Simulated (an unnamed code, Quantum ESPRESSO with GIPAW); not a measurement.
# From a shielding tensor to span, skew and asymmetry: 19F in Cs2ZrF6

A GIPAW calculation (PBEsol, plane-wave PAW, Quantum ESPRESSO with GIPAW in a patched development version; no macroscopic shape term) gives this shielding tensor, in ppm and Cartesian axes, for one F site of Cs2ZrF6 (atom 4; bound to ZrCs4; site symmetry m):

```
    -10.14        0.00        0.00
      0.00      199.05      144.84
      0.00      152.77       94.65
```

The cell is the P-3m1 form of a database entry, atoms relaxed, static and at 0 K, with no spin-orbit coupling beside its heavy atoms.

To turn shieldings into shifts, lines fitted to measured solids are used. 19F: δ = (90.6 − σ) / 1.258, zero at CFCl3, fitted to 14 measured values, from BaF2, BaLiF3, CdF2, InF3, K3YF6, KF, LiF, MgF2 and NaF and others, with a scatter of 7.1 ppm r.m.s. (CaF2, LaF3 and ScF3 fall off this line, as semilocal functionals put their cations' empty d or f shells too low, and are left out), on σ without the shape term. Kinds of site that fitted badly were split off after the misses were seen, so the scatter is that of the points kept.

**Task.** Find the isotropic shielding, the principal values, span and skew, and the reduced anisotropy and asymmetry, and turn them into shifts.

1. The isotropic value is a third of the trace: (-10.14 + 199.05 + 94.65) / 3 = 94.5 ppm.

2. Line positions depend to first order on the symmetric part alone, (σ + σᵀ)/2. The antisymmetric part, at most 4.0 ppm here, drops out. Less the isotropic value, the symmetric part is

```
   -104.66        0.00        0.00
      0.00      104.53      148.80
      0.00      148.80        0.13
```

3. For this traceless matrix D, let p = tr(D²)/6 = 11028 and q = det(D)/2 = 1158028. With φ = arccos(q / p^(3/2)) / 3 = 0.11°, the eigenvalues are 2√p cos(φ + 120°·m): 210.0, -104.7 and -105.4. So σ11 = -10.8, σ22 = -10.1 and σ33 = 304.5 ppm.

4. Span Ω = σ33 − σ11 = 315.4 ppm. Skew κ = 3(σ_iso − σ22)/Ω = 1.00.

5. In the Haeberlen order, zz is the value farthest from σ_iso (304.5), yy the nearest (-10.1). The reduced anisotropy is σ_zz − σ_iso = 210.0 ppm and η = (σ_yy − σ_xx)/(σ_zz − σ_iso) = 0.00.

6. On the shift scale δ = (90.6 − σ) / 1.258: δ_iso = -3.1 ppm, δ11 = 80.6, δ22 = 80.1, δ33 = -170.2 ppm. From the shielding alone, a static powder pattern of a rigid site has its edges at δ11 and δ33 and its peak at δ22; dipolar couplings among these abundant spins would blur it. The line's scatter, 7.1 ppm, is the least error to expect on δ_iso. The slope was fitted to isotropic values, so its use on principal values is an assumption.

Measured cost of this study's runs, whether or not they are used above (PBEsol, Cs2ZrF6, 9 atoms, k-mesh 3×3×3, cutoff 55 Ry), all on 4 MPI ranks of Arm Neoverse V1, shared host:

| program | run | wall time |
| --- | --- | --- |
| Quantum ESPRESSO's pw.x | SCF | 33 s |
| Quantum ESPRESSO's gipaw.x | NMR shieldings | 5.2 min |

Each time is that of one step. Some steps read the files of earlier runs, which need not all be listed here.

[Banner, clock, file and message-heading lines were taken out of the pw.x and gipaw.x logs.]

[Logs are printed without paths, hosts, clocks, repeated set-up lines and the standing remarks that a program may print on its own settings, such as how far it seeks lower states.]

[Hosts, paths, dates, database ids (printed as entryN), source tags and the programs' standing remarks are cut or masked in the printed files.]

[This study's Quantum ESPRESSO runs used a patched development version (8.0dev).]
